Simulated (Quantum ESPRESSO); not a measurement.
Entries from a set of simulations; values are calculated unless marked as measured.

```
! title: BaF2 (Frankdicksonite): modes at Γ and the response to a field
! method: DFT LDA, scalar-relativistic, plane waves, GBRV ultrasoft pseudopotentials
! program: Quantum ESPRESSO 7.5
! settings of one run: cutoff 55 Ry, 8×8×8 k-mesh, fixed occupations, response threshold 1.00e-18, field response on, q point (0, 0, 0)
! notes: These are harmonic frequencies at zero temperature: anharmonic shifts and linewidths and thermal expansion are left out. Spin-orbit coupling is left out, which can matter for the heavy elements here.
! space group after relaxation: Fm-3m
! volume per atom: 18.7 Å³
! gap on the k-mesh: 6.66 eV
! highest optical zone-centre mode (no LO-TO term): 257.1 cm⁻¹
! lowest optical zone-centre mode: 203.6 cm⁻¹
! highest mode moved by the LO-TO term: 352.7 cm⁻¹
! mean high-frequency dielectric constant: 2.46
! largest Born charge in size (third of the trace): 2.63 e
! mean static dielectric constant: 7.38
! imaginary optical modes at the zone centre (no q mesh in this session): none
CELL_PARAMETERS angstrom
-3.03795 0.00000 3.03795
0.00000 3.03795 3.03795
-3.03795 3.03795 0.00000
ATOMIC_POSITIONS crystal
Ba 0.00000 0.00000 0.00000
F 0.75000 0.75000 0.75000
F 0.25000 0.25000 0.25000
```

Measured cost of this study's runs, whether or not they are used above (LDA, BaF2, 3 atoms), on shared hosts:

| program | run | k-mesh | cutoff | hardware | runs | wall time |
| --- | --- | --- | --- | --- | --- | --- |
| Quantum ESPRESSO's pw.x | SCF | 6×6×6 | 55 Ry | 4 MPI ranks of Intel Xeon Platinum 8375C at 2.90GHz (Ice Lake) | 1 | 8.2 s |
| Quantum ESPRESSO's pw.x | cell relaxation | 6×6×6 | 66 Ry | 4 MPI ranks of Intel Xeon Platinum 8375C at 2.90GHz (Ice Lake) | 1 | 71 s |
| Quantum ESPRESSO's pw.x | SCF | 8×8×8 | 55 Ry | 4 MPI ranks of Intel Xeon Platinum 8375C at 2.90GHz (Ice Lake) | 5 | 9.6 to 14 s each |
| Quantum ESPRESSO's ph.x | phonons by linear response | 8×8×8 | 55 Ry | 4 MPI ranks of Intel Xeon Platinum 8375C at 2.90GHz (Ice Lake) | 5 | 2.3 to 3 min each |
| Quantum ESPRESSO's dynmat.x | zone-centre modes, IR and Raman | 8×8×8 | 55 Ry | 1 thread of Intel Xeon Platinum 8375C at 2.90GHz (Ice Lake) | 2 | 0.58 to 0.59 s each |

Each time is that of one step. Some steps read the files of earlier runs, which need not all be listed here.

[Host names and launcher messages were left out of these logs when they were recorded.]

[Logs are printed without paths, hosts, clocks, repeated set-up lines and the standing remarks that a program may print on its own settings, such as how far it seeks lower states.]

[Hosts, paths, dates, database ids (printed as entryN), source tags and the programs' standing remarks are cut or masked in the printed files.]
